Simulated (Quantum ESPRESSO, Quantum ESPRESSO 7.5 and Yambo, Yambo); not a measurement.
**BN (P6_3/mmc): G0W0 with Yambo, start to end**

Wanted: ground state, empty states, screening and self-energy for BN (P6_3/mmc).

Main program and level: Quantum ESPRESSO 7.5 and Yambo 5.3.0; PBE and many-body steps on it, plane waves.

**The experiments to reproduce.**

- Gap 5.98 eV: direct gap suggested from cathodoluminescence and absorption; cathodoluminescence and optical absorption; bulk crystal (high-quality single crystal, earlier work) (quoted in “Near band gap photoluminescence properties of hexagonal boron nitride”, 2008, arxiv:0804.2760).

### 1. Starting point

It takes space group P6_3/mmc (No. 194, hexagonal). The conventional cell has a = 2.504 Å, b = 2.504 Å, c = 6.661 Å, α = 90.00°, β = 90.00°, γ = 120.00°. Nearest to B lie 3 N at 1.45 Å. Nearest to N lie 3 B at 1.45 Å. Farther neighbours and most contacts between anions are not listed.

The cell and positions come from the Crystallography Open Database and are kept as given unless a step says otherwise.

### 2. Ground state

This step: Quantum ESPRESSO 7.5; DFT, PBE, plane waves, norm-conserving pseudopotentials.

The ground-state density comes first.

Input file pw.in:

```
&control
  calculation = 'scf'
  prefix = 'x'
  outdir = 'o'
  pseudo_dir = 'pseudo'
/
&system
  ibrav = 0
  nat = 4
  ntyp = 2
  ecutwfc = 72.0
  nbnd = 14
  force_symmorphic = .true.
/
&electrons
  conv_thr = 1e-10
  electron_maxstep = 80
  mixing_beta = 0.5
/
ATOMIC_SPECIES
  B 10.81 B.upf
  N 14.007 N.upf
CELL_PARAMETERS angstrom
  2.5039900000 0.0000000000 0.0000000000
  -1.2519950000 2.1685189508 0.0000000000
  0.0000000000 0.0000000000 6.6612000000
ATOMIC_POSITIONS crystal
  B 0.3333333333 0.6666666667 0.2500000000
  B 0.6666666667 0.3333333333 0.7500000000
  N 0.3333333333 0.6666666667 0.7500000000
  N 0.6666666667 0.3333333333 0.2500000000
K_POINTS automatic
  9 9 4 0 0 0
```

The run is started by

```bash
OMP_NUM_THREADS=1 mpirun -n 8 pw.x -nk 8 -in pw.in > pw.out
```

Output:

```text
Program PWSCF v.7.5 starts

     This program is part of the open-source Quantum ESPRESSO suite
     for quantum simulation of materials; please cite
         "P. Giannozzi et al., J. Phys.:Condens. Matter 21 395502 (2009);
         "P. Giannozzi et al., J. Phys.:Condens. Matter 29 465901 (2017);
         "P. Giannozzi et al., J. Chem. Phys. 152 154105 (2020);
     in publications or presentations arising from this work. More details at
     Message from routine setup:
     using ibrav=0 with symmetry is DISCOURAGED, use correct ibrav instead

     G-vector sticks info

     bravais-lattice index     =            0
     lattice parameter (alat)  =       4.7319  a.u.
     unit-cell volume          =     244.0871 (a.u.)^3
     number of atoms/cell      =            4
     number of atomic types    =            2
     number of electrons       =        16.00
     number of Kohn-Sham states=           14
     kinetic-energy cutoff     =      72.0000  Ry
     charge density cutoff     =     288.0000  Ry
     scf convergence threshold =      1.0E-10
     mixing beta               =       0.5000
     number of iterations used =            8  plain     mixing
     Exchange-correlation= PBE
                           (   1   4   3   4   0   0   0)

     celldm(1)=   4.731855  celldm(2)=   0.000000  celldm(3)=   0.000000
     celldm(4)=   0.000000  celldm(5)=   0.000000  celldm(6)=   0.000000

     crystal axes: (cart. coord. in units of alat)
               a(1) = (   1.000000   0.000000   0.000000 )
               a(2) = (  -0.500000   0.866025   0.000000 )
               a(3) = (   0.000000   0.000000   2.660234 )

     reciprocal axes: (cart. coord. in units 2 pi/alat)
               b(1) = (  1.000000  0.577350 -0.000000 )
               b(2) = (  0.000000  1.154701  0.000000 )
               b(3) = (  0.000000 -0.000000  0.375907 )
     Pseudo is Norm-conserving + core correction, Zval =  3.0
     Generated using ONCVPSP code by D. R. Hamann
     Using radial grid of 1534 points,  4 beta functions with:
     Pseudo is Norm-conserving + core correction, Zval =  5.0
     Generated using ONCVPSP code by D. R. Hamann
     Using radial grid of 1058 points,  4 beta functions with:
     B                 3.00    10.81000     B ( 1.00)
     N                 5.00    14.00700     N ( 1.00)

     12 Sym. Ops., with inversion, found

   Cartesian axes

     site n.     atom                  positions (alat units)
         1        B      tau(   1) = (  -0.0000000   0.5773503   0.6650586  )
         2        B      tau(   2) = (   0.5000000   0.2886751   1.9951757  )
         3        N      tau(   3) = (  -0.0000000   0.5773503   1.9951757  )
         4        N      tau(   4) = (   0.5000000   0.2886751   0.6650586  )

     number of k points=    43
                       cart. coord. in units 2pi/alat
        k(    1) = (   0.0000000   0.0000000   0.0000000), wk =   0.0061728
        k(    2) = (   0.0000000   0.0000000   0.0939767), wk =   0.0123457
        k(    3) = (   0.0000000   0.0000000  -0.1879534), wk =   0.0061728
        k(    4) = (   0.0000000   0.1283001   0.0000000), wk =   0.0370370
        k(    5) = (   0.0000000   0.1283001   0.0939767), wk =   0.0370370
        k(    6) = (   0.0000000   0.1283001  -0.1879534), wk =   0.0370370
        k(    7) = (   0.0000000   0.2566001   0.0000000), wk =   0.0370370
        k(    8) = (   0.0000000   0.2566001   0.0939767), wk =   0.0370370
        k(    9) = (   0.0000000   0.2566001  -0.1879534), wk =   0.0370370
        k(   10) = (   0.0000000   0.3849002   0.0000000), wk =   0.0370370
     [... 31 further rows ...]
        k(   42) = (  -0.1111111   0.4490502  -0.0939767), wk =   0.0740741
        k(   43) = (  -0.2222222   0.5132002  -0.0939767), wk =   0.0740741

     Dense  grid:    20149 G-vectors     FFT dimensions: (  25,  25,  72)

     Initial potential from superposition of free atoms

     starting charge      15.9995, renormalised to      16.0000
     Starting wfcs are   16 randomized atomic wfcs

     per-process dynamical memory:    19.0 Mb

     Self-consistent Calculation

     iteration #  1     ecut=    72.00 Ry     beta= 0.50

     total energy              =     -53.47371007 Ry
     estimated scf accuracy    <       0.74667578 Ry

     iteration #  2     ecut=    72.00 Ry     beta= 0.50

     total energy              =     -53.62334518 Ry
     estimated scf accuracy    <       0.06512519 Ry

     iteration #  3     ecut=    72.00 Ry     beta= 0.50

     total energy              =     -53.62851682 Ry
     estimated scf accuracy    <       0.00925189 Ry

     iteration #  4     ecut=    72.00 Ry     beta= 0.50

     total energy              =     -53.62947482 Ry
     estimated scf accuracy    <       0.00099412 Ry

     iteration #  5     ecut=    72.00 Ry     beta= 0.50

     total energy              =     -53.62971330 Ry
     estimated scf accuracy    <       0.00014695 Ry

     iteration #  6     ecut=    72.00 Ry     beta= 0.50

     total energy              =     -53.62973546 Ry
     estimated scf accuracy    <       0.00000102 Ry

     iteration #  7     ecut=    72.00 Ry     beta= 0.50

     total energy              =     -53.62973673 Ry
     estimated scf accuracy    <       0.00000030 Ry

     iteration #  8     ecut=    72.00 Ry     beta= 0.50

     total energy              =     -53.62973674 Ry
     estimated scf accuracy    <       0.00000003 Ry

     iteration #  9     ecut=    72.00 Ry     beta= 0.50

     total energy              =     -53.62973675 Ry
     estimated scf accuracy    <          2.0E-09 Ry

     iteration # 10     ecut=    72.00 Ry     beta= 0.50

     End of self-consistent calculation

          k = 0.0000 0.0000 0.0000 (  2481 PWs)   bands (ev):

   -13.0802 -12.7926  -1.4957   0.5918   3.3561   3.3561   3.3924   3.3924
     9.9733  14.9617  16.3422  16.3422  16.4627  16.4627

          k = 0.0000 0.0000 0.0940 (  2524 PWs)   bands (ev):

   -13.0403 -12.8371  -1.2409   0.2151   3.3613   3.3613   3.3866   3.3866
    10.6628  14.0819  16.3593  16.3593  16.4444  16.4445

          k = 0.0000 0.0000-0.1880 (  2518 PWs)   bands (ev):

   -12.9410 -12.9410  -0.5699  -0.5699   3.3740   3.3740   3.3740   3.3740
    12.3076  12.3076  16.4014  16.4014  16.4014  16.4015

          k = 0.0000 0.1283 0.0000 (  2523 PWs)   bands (ev):

     [... further k-points ...]

     highest occupied, lowest unoccupied level (ev):     4.6985    9.1282

!    total energy              =     -53.62973675 Ry
     estimated scf accuracy    <          5.9E-11 Ry

     The total energy is the sum of the following terms:
     one-electron contribution =     -16.17374292 Ry
     hartree contribution      =      16.48553329 Ry
     xc contribution           =     -17.34837313 Ry
     ewald contribution        =     -36.59315398 Ry

     convergence has been achieved in  10 iterations

     XML data file, charge density, pseudopotentials, collected wavefunctions

=------------------------------------------------------------------------------=
   JOB DONE.
=------------------------------------------------------------------------------=
```

The job ended after 3.7 s (8 MPI ranks of Arm Neoverse V2, shared host; peak memory 0.42 GiB; 29 s of CPU time).

Numbers from this step:

```yaml
total_energy: -729.6697 eV
gap: 4.430 eV
k_of_the_valence_top: 0.3333, 0.3333, -0.5
k_of_the_conduction_bottom: 0.1111, 0.4444, 0
least_direct_gap: 4.670 eV
```

The gap is indirect, with the least direct gap 0.24 eV higher.

### 3. Bands along the symmetry lines

The cheap functional maps the bands first; the places of the edges decide which points the dearer methods must see.

Input file pw.in:

```
&control
  calculation = 'bands'
  prefix = 'x'
  outdir = 'o'
  pseudo_dir = 'pseudo'
/
&system
  ibrav = 0
  nat = 4
  ntyp = 2
  ecutwfc = 72.0
  nbnd = 14
  force_symmorphic = .true.
/
&electrons
  conv_thr = 1e-9
  electron_maxstep = 80
  diago_full_acc = .true.
  diago_thr_init = 5e-6
/
ATOMIC_SPECIES
  B 10.81 B.upf
  N 14.007 N.upf
CELL_PARAMETERS angstrom
  2.5039900000 0.0000000000 0.0000000000
  -1.2519950000 2.1685189508 0.0000000000
  0.0000000000 0.0000000000 6.6612000000
ATOMIC_POSITIONS crystal
  B 0.3333333333 0.6666666667 0.2500000000
  B 0.6666666667 0.3333333333 0.7500000000
  N 0.3333333333 0.6666666667 0.7500000000
  N 0.6666666667 0.3333333333 0.2500000000
K_POINTS crystal
  75
  0.00000000 0.00000000 0.00000000 1
  0.06250000 0.00000000 0.00000000 1
  0.12500000 0.00000000 0.00000000 1
  0.18750000 0.00000000 0.00000000 1
  0.25000000 0.00000000 0.00000000 1
  0.31250000 0.00000000 0.00000000 1
  0.37500000 0.00000000 0.00000000 1
  0.43750000 0.00000000 0.00000000 1
  0.50000000 0.00000000 0.00000000 1
  0.47916667 0.04166667 0.00000000 1
  0.45833333 0.08333333 0.00000000 1
  0.43750000 0.12500000 0.00000000 1
  0.41666666 0.16666666 0.00000000 1
  0.39583333 0.20833333 0.00000000 1
  0.37500000 0.25000000 0.00000000 1
  0.35416666 0.29166666 0.00000000 1
  0.33333333 0.33333333 0.00000000 1
  0.29166666 0.29166666 0.00000000 1
  0.25000000 0.25000000 0.00000000 1
  0.20833333 0.20833333 0.00000000 1
  0.16666666 0.16666666 0.00000000 1
  0.12500000 0.12500000 0.00000000 1
  0.08333333 0.08333333 0.00000000 1
  0.04166667 0.04166667 0.00000000 1
  0.00000000 0.00000000 0.00000000 1
  0.00000000 0.00000000 0.06250000 1
  0.00000000 0.00000000 0.12500000 1
  0.00000000 0.00000000 0.18750000 1
  0.00000000 0.00000000 0.25000000 1
  0.00000000 0.00000000 0.31250000 1
  0.00000000 0.00000000 0.37500000 1
  0.00000000 0.00000000 0.43750000 1
  0.00000000 0.00000000 0.50000000 1
  0.06250000 0.00000000 0.50000000 1
  0.12500000 0.00000000 0.50000000 1
  0.18750000 0.00000000 0.50000000 1
  0.25000000 0.00000000 0.50000000 1
  0.31250000 0.00000000 0.50000000 1
  0.37500000 0.00000000 0.50000000 1
  0.43750000 0.00000000 0.50000000 1
  0.50000000 0.00000000 0.50000000 1
  0.47916667 0.04166667 0.50000000 1
  0.45833333 0.08333333 0.50000000 1
  0.43750000 0.12500000 0.50000000 1
  0.41666666 0.16666666 0.50000000 1
  0.39583333 0.20833333 0.50000000 1
  0.37500000 0.25000000 0.50000000 1
  0.35416666 0.29166666 0.50000000 1
  0.33333333 0.33333333 0.50000000 1
  0.29166666 0.29166666 0.50000000 1
  0.25000000 0.25000000 0.50000000 1
  0.20833333 0.20833333 0.50000000 1
  0.16666666 0.16666666 0.50000000 1
  0.12500000 0.12500000 0.50000000 1
  0.08333333 0.08333333 0.50000000 1
  0.04166667 0.04166667 0.50000000 1
  0.00000000 0.00000000 0.50000000 1
  0.50000000 0.00000000 0.50000000 1
  0.50000000 0.00000000 0.43750000 1
  0.50000000 0.00000000 0.37500000 1
  0.50000000 0.00000000 0.31250000 1
  0.50000000 0.00000000 0.25000000 1
  0.50000000 0.00000000 0.18750000 1
  0.50000000 0.00000000 0.12500000 1
  0.50000000 0.00000000 0.06250000 1
  0.50000000 -0.00000000 0.00000000 1
  0.33333333 0.33333333 0.50000000 1
  0.33333333 0.33333333 0.43750000 1
  0.33333333 0.33333333 0.37500000 1
  0.33333333 0.33333333 0.31250000 1
  0.33333333 0.33333333 0.25000000 1
  0.33333333 0.33333333 0.18750000 1
  0.33333333 0.33333333 0.12500000 1
  0.33333333 0.33333333 0.06250000 1
  0.33333333 0.33333333 0.00000000 1
```

Output:

```text
[banner, memory and clock lines left out]
Program PWSCF v.7.5 starts

     Atomic positions and unit cell read from directory:
     o/x.save/

     Message from routine setup:
     using ibrav=0 with symmetry is DISCOURAGED, use correct ibrav instead

     G-vector sticks info

     bravais-lattice index     =            0
     lattice parameter (alat)  =       4.7319  a.u.
     unit-cell volume          =     244.0871 (a.u.)^3
     number of atoms/cell      =            4
     number of atomic types    =            2
     number of electrons       =        16.00
     number of Kohn-Sham states=           14
     kinetic-energy cutoff     =      72.0000  Ry
     charge density cutoff     =     288.0000  Ry
     Exchange-correlation= PBE
                           (   1   4   3   4   0   0   0)

     celldm(1)=   4.731855  celldm(2)=   0.000000  celldm(3)=   0.000000
     celldm(4)=   0.000000  celldm(5)=   0.000000  celldm(6)=   0.000000

     crystal axes: (cart. coord. in units of alat)
               a(1) = (   1.000000   0.000000   0.000000 )
               a(2) = (  -0.500000   0.866025   0.000000 )
               a(3) = (   0.000000   0.000000   2.660234 )

     reciprocal axes: (cart. coord. in units 2 pi/alat)
               b(1) = (  1.000000  0.577350 -0.000000 )
               b(2) = (  0.000000  1.154701  0.000000 )
               b(3) = (  0.000000 -0.000000  0.375907 )
     Pseudo is Norm-conserving + core correction, Zval =  3.0
     Generated using ONCVPSP code by D. R. Hamann
     Using radial grid of 1534 points,  4 beta functions with:
     Pseudo is Norm-conserving + core correction, Zval =  5.0
     Generated using ONCVPSP code by D. R. Hamann
     Using radial grid of 1058 points,  4 beta functions with:
     B                 3.00    10.81000     B ( 1.00)
     N                 5.00    14.00700     N ( 1.00)

     12 Sym. Ops., with inversion, found

   Cartesian axes

     site n.     atom                  positions (alat units)
         1        B      tau(   1) = (  -0.0000000   0.5773503   0.6650586  )
         2        B      tau(   2) = (   0.5000000   0.2886751   1.9951757  )
         3        N      tau(   3) = (  -0.0000000   0.5773503   1.9951757  )
         4        N      tau(   4) = (   0.5000000   0.2886751   0.6650586  )

     number of k points=    75
                       cart. coord. in units 2pi/alat
        k(    1) = (   0.0000000   0.0000000   0.0000000), wk =   0.0266667
        k(    2) = (   0.0625000   0.0360844   0.0000000), wk =   0.0266667
        k(    3) = (   0.1250000   0.0721688   0.0000000), wk =   0.0266667
[...]
[... 63 further rows ...]
        k(   74) = (   0.3333333   0.5773503   0.0234942), wk =   0.0266667
        k(   75) = (   0.3333333   0.5773503   0.0000000), wk =   0.0266667

     Dense  grid:    20149 G-vectors     FFT dimensions: (  25,  25,  72)

     The potential is recalculated from file :
     o/x.save/charge-density

     Starting wfcs are   16 randomized atomic wfcs

     Band Structure Calculation

     End of band structure calculation

          k = 0.0000 0.0000 0.0000 (  2481 PWs)   bands (ev):

   -13.0802 -12.7926  -1.4957   0.5918   3.3561   3.3561   3.3924   3.3924
     9.9733  14.9618  16.3422  16.3422  16.4627  16.4627

          k = 0.0625 0.0361 0.0000 (  2519 PWs)   bands (ev):

   -13.0036 -12.7186  -1.3905   0.6865   3.0366   3.0691   3.2054   3.2439
    10.1152  14.9141  16.2533  16.3966  16.6798  16.7987

          k = 0.1250 0.0722 0.0000 (  2529 PWs)   bands (ev):

   -12.7761 -12.4986  -1.0768   0.9673   2.1702   2.2024   2.8064   2.8503
    10.5043  14.7325  15.9849  16.3391  16.6136  17.6349

[...]
k = 0.3333 0.5774 0.0235 (  2508 PWs)   bands (ev):

    -9.2625  -9.2625  -3.2826  -3.1299  -2.4508  -2.4508   4.6246   4.6246
     9.5677   9.5677  15.5782  17.9656  17.9656  18.7516

          k = 0.3333 0.5774 0.0000 (  2508 PWs)   bands (ev):

    -9.2625  -9.2625  -3.2840  -3.1283  -2.4506  -2.4506   4.6218   4.6218
     9.5757   9.5757  15.5581  17.9432  17.9432  18.8159

     XML data file, pseudopotentials, collected wavefunctions
```

The job ended after 2.7 s (8 MPI ranks; peak memory 0.37 GiB; 21 s of CPU time).

This step gave:

```
gap                        : 4.291 eV
k of the valence top       : 0.3542, 0.2917, 0
k of the conduction bottom : 0.5, 0, 0
least direct gap           : 4.670 eV
```

The gap is 4.291 eV, −0.138 eV from the run before at this level.

Electronic bands along the path, in eV, zero at the top of the highest filled band; v1 is the highest filled band, c1 the lowest empty one:

```csv
point,v4,v3,v2,v1,c1,c2,c3,c4
Γ,-1.37,-1.37,-1.33,-1.33,5.25,10.24,11.62,11.62
halfway,-4.58,-3.00,-2.94,-2.69,7.09,8.77,9.30,10.64
M,-4.19,-4.12,-1.45,-0.46,4.29,5.64,9.58,10.03
halfway,-5.53,-5.46,-1.01,-0.19,4.52,5.46,11.26,12.05
K,-7.17,-7.17,-0.10,-0.10,4.85,4.85,10.84,13.22
halfway,-4.06,-3.96,-3.91,-2.24,7.76,8.37,8.44,12.28
Γ,-1.37,-1.37,-1.33,-1.33,5.25,10.24,11.62,11.62
halfway,-1.36,-1.36,-1.33,-1.33,5.94,9.36,11.64,11.64
A,-1.35,-1.35,-1.35,-1.35,7.59,7.59,11.68,11.68
halfway,-3.71,-3.71,-2.97,-2.97,8.18,8.18,10.32,10.32
L,-4.16,-4.16,-0.94,-0.94,4.75,4.75,9.98,9.98
halfway,-5.50,-5.50,-0.57,-0.57,4.80,4.80,11.95,11.95
H,-7.18,-7.18,-0.02,-0.02,4.65,4.65,12.05,12.05
halfway,-3.94,-3.94,-3.21,-3.21,7.96,7.96,10.84,10.84
A,-1.35,-1.35,-1.35,-1.35,7.59,7.59,11.68,11.68
jump to L,-4.16,-4.16,-0.94,-0.94,4.75,4.75,9.98,9.98
halfway,-4.18,-4.13,-1.30,-0.59,4.38,5.33,9.75,10.03
M,-4.19,-4.12,-1.45,-0.46,4.29,5.64,9.58,10.03
jump to H,-7.18,-7.18,-0.02,-0.02,4.65,4.65,12.05,12.05
halfway,-7.18,-7.18,-0.06,-0.06,4.75,4.75,11.15,13.30
K,-7.17,-7.17,-0.10,-0.10,4.85,4.85,10.84,13.22
```

[end of part 1 of 3]

[Paths, hosts, dates, memory and timing lines, banners, echoed tables and standing remarks are left out of the program output.]

[Logs are printed without paths, hosts, clocks, repeated set-up lines and the standing remarks that a program may print on its own settings, such as how far it seeks lower states.]

[Runs of the session that timed out or met a known fault of the program may be left out.]

[Hosts, paths, dates, database ids (printed as entryN), source tags and the programs' standing remarks are cut or masked in the printed files.]
